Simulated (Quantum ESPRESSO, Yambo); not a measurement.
# Si3N4 (Fd-3m): G0W0 in Yambo against the screening cutoff

Wanted: the cheapest screening cutoff that holds the gap of Si3N4 (Fd-3m).

Program: Yambo 5.3.0. Level of theory: PBE and many-body steps on it, plane waves. Results are calculated unless marked as measured.

This is a report of a sequence of runs, with most program output left out.

### Step 1. Starting point

Symmetry: Fd-3m, No. 227, cubic system. The conventional cell has a = 7.787 Å, b = 7.787 Å, c = 7.787 Å, α = 90.00°, β = 90.00°, γ = 90.00°. Nearest to Si lie 6 N at 1.89 Å. Nearest to Si lie 4 N at 1.79 Å. Nearest to N lie 4 Si at 1.79 to 1.89 Å. Farther neighbours and most contacts between anions are not listed.

Coordinates:

```cif
data_structure
_symmetry_space_group_name_H-M 'P 1'
_symmetry_Int_Tables_number 1
_cell_length_a 5.5065
_cell_length_b 5.5065
_cell_length_c 5.5065
_cell_angle_alpha 60.000
_cell_angle_beta 60.000
_cell_angle_gamma 60.000
_cell_volume 118.07
loop_
_atom_site_label
_atom_site_type_symbol
_atom_site_fract_x
_atom_site_fract_y
_atom_site_fract_z
_atom_site_occupancy
Si1 Si 0.12500 0.12500 0.62500 1
Si2 Si 0.12500 0.62500 0.12500 1
Si3 Si 0.62500 0.12500 0.12500 1
Si4 Si 0.12500 0.12500 0.12500 1
Si5 Si 0.75000 0.75000 0.75000 1
Si6 Si 0.50000 0.50000 0.50000 1
N7 N 0.36756 0.36756 0.36756 1
N8 N 0.35269 0.88244 0.88244 1
N9 N 0.88244 0.88244 0.35269 1
N10 N 0.88244 0.35269 0.88244 1
N11 N 0.36756 0.36756 0.89731 1
N12 N 0.36756 0.89731 0.36756 1
N13 N 0.88244 0.88244 0.88244 1
N14 N 0.89731 0.36756 0.36756 1
```

The cell and positions are those that the Materials Project relaxed with its own functionals (PBE, PBE+U or r2SCAN), kept fixed. This is not the form that Si3N4 usually takes at ambient conditions.

### Step 2. 2 Ha

This step: Yambo 5.3.0; G0W0 on PBE, plane waves, norm-conserving pseudopotentials.

G0W0 replaces the xc potential by the self-energy, built once from these orbitals. Only a window of levels is corrected, while the sums run over the empty bands that the input names.

The input, gw7.in:

```
HF_and_locXC
gw0
dyson
ppa
em1d
rim_cut
RandQpts= 1000000
RandGvec= 1 RL
EXXRLvcs= 72 Ry
VXCRLvcs= 288 Ry
Chimod= "HARTREE"
% BndsRnXp
 1 | 156 |
%
NGsBlkXp= 4 Ry
% LongDrXp
 1 | 1 | 1 |
%
% GbndRnge
 1 | 156 |
%
DysSolver= "n"
ExtendOut
PPAPntXp= 27.21138 eV
% QPkrange
 6 | 6 | 31 | 34 |
 1 | 1 | 31 | 34 |
%
```

Command:

```bash
$ OMP_NUM_THREADS=2 mpirun -n 4 yambo -F gw7.in -J gw7 -C gw7 > gw7.log
```

Run time: 2.2 min. Hardware: 4 MPI ranks of Arm Neoverse V2, shared host; peak memory 3.4 GiB; 17 min of CPU time.

Numbers from this step:

| Quantity | Value |
| --- | --- |
| G0W0 gap on the points computed | 4.230 eV |
| starting gap on the mesh | 3.398 eV |
| k of the valence top | 0, 0.25, -0.25 |
| k of the conduction bottom | 0, 0, 0 |
| least direct G0W0 gap on the computed points | 4.269 eV |
| Z at the valence top | 0.8168 |
| Z at the conduction bottom | 0.8447 |

The gap on the mesh goes from 3.40 eV to 4.23 eV, a correction of +0.83 eV.

### Step 3. 3 Ha

gw8.in, as its differences from gw7.in of step 2:

```diff
@@ -14,3 +14,3 @@
 %
-NGsBlkXp= 4 Ry
+NGsBlkXp= 6 Ry
 % LongDrXp
```

Command:

```bash
$ OMP_NUM_THREADS=2 mpirun -n 4 yambo -F gw8.in -J gw8 -C gw8 > gw8.log
```

Elapsed: 2.7 min, on 4 MPI ranks; peak memory 3.4 GiB.

Numbers from this step:

| Quantity | Value |
| --- | --- |
| G0W0 gap on the points computed | 4.292 eV |
| starting gap on the mesh | 3.398 eV |
| k of the valence top | 0, 0.25, -0.25 |
| k of the conduction bottom | 0, 0, 0 |
| least direct G0W0 gap on the computed points | 4.336 eV |
| Z at the valence top | 0.8135 |
| Z at the conduction bottom | 0.8434 |

Against the run before, the gap moves by +0.062 eV.

### Step 4. 6 Ha

gw9.in, as its differences from gw8.in of step 3:

```diff
@@ -14,3 +14,3 @@
 %
-NGsBlkXp= 6 Ry
+NGsBlkXp= 12 Ry
 % LongDrXp
```

Command:

```bash
$ OMP_NUM_THREADS=2 mpirun -n 4 yambo -F gw9.in -J gw9 -C gw9 > gw9.log
```

Wall time 6.8 min (4 MPI ranks); peak memory 3.4 GiB.

Numbers from this step:

```yaml
g0w0_gap_on_the_points_computed: 4.360 eV
starting_gap_on_the_mesh: 3.398 eV
k_of_the_valence_top: 0, 0.25, -0.25
k_of_the_conduction_bottom: 0, 0, 0
least_direct_g0w0_gap_on_the_computed_points: 4.410 eV
```

Against the run before, the gap moves by +0.068 eV.

### Step 5. 7.5 Ha

gw10.in, as its differences from gw9.in of step 4:

```diff
@@ -14,3 +14,3 @@
 %
-NGsBlkXp= 12 Ry
+NGsBlkXp= 15 Ry
 % LongDrXp
```

Command:

```bash
$ OMP_NUM_THREADS=2 mpirun -n 4 yambo -F gw10.in -J gw10 -C gw10 > gw10.log
```

The job ended after 12 min (4 MPI ranks; peak memory 3.5 GiB).

Numbers from this step:

- G0W0 gap on the points computed: 4.365 eV
- starting gap on the mesh: 3.398 eV
- k of the valence top: 0, 0.25, -0.25
- k of the conduction bottom: 0, 0, 0
- least direct G0W0 gap on the computed points: 4.416 eV

Against the run before, the gap moves by +0.005 eV.

### Step 6. Side by side

Times are wall times on 4 MPI ranks of Arm Neoverse V2, shared host, good to a factor of about two.

```csv
run,mesh,bands,screening cutoff (eV),DFT gap (eV),gap on the mesh (eV),direct (eV),time
2 Ha,4×4×4,156,54.4,3.398,4.230,4.269,2.2 min
3 Ha,4×4×4,156,81.6,3.398,4.292,4.336,2.7 min
6 Ha,4×4×4,156,163.3,3.398,4.360,4.410,6.8 min
7.5 Ha,4×4×4,156,204.1,3.398,4.365,4.416,12 min
```

### Step 7. What came out

```
2 Ha         : 4.230 eV
3 Ha         : 4.292 eV
6 Ha         : 4.360 eV
7.5 Ha       : 4.365 eV
known limits : not at the basis limit
```

**Reading.** The setting moved: screening cutoff. From 2 Ha to 7.5 Ha the gap moves by +0.14 eV, for 5.5 times the time. It holds to 0.03 eV from 6 Ha on. Bands and screening cutoff are coupled, so a series along one setting does not show full convergence. Bands and cutoff are finite, so the gap is not at the basis limit. The miss can reach some tenths of an eV and take either sign; the mesh is an error of its own. In the G0W0 runs levels were corrected at 2 k points alone, so a gap called «on the mesh» is the least over those, and an edge elsewhere would be missed.

[Paths, hosts, dates, memory and timing lines, banners, echoed tables and standing remarks are left out of the program output.]

[Logs are printed without paths, hosts, clocks, repeated set-up lines and the standing remarks that a program may print on its own settings, such as how far it seeks lower states.]

[Runs of the session that timed out or met a known fault of the program may be left out.]

[Hosts, paths, dates, database ids (printed as entryN), source tags and the programs' standing remarks are cut or masked in the printed files.]

[This study's Quantum ESPRESSO runs used version 7.5.]
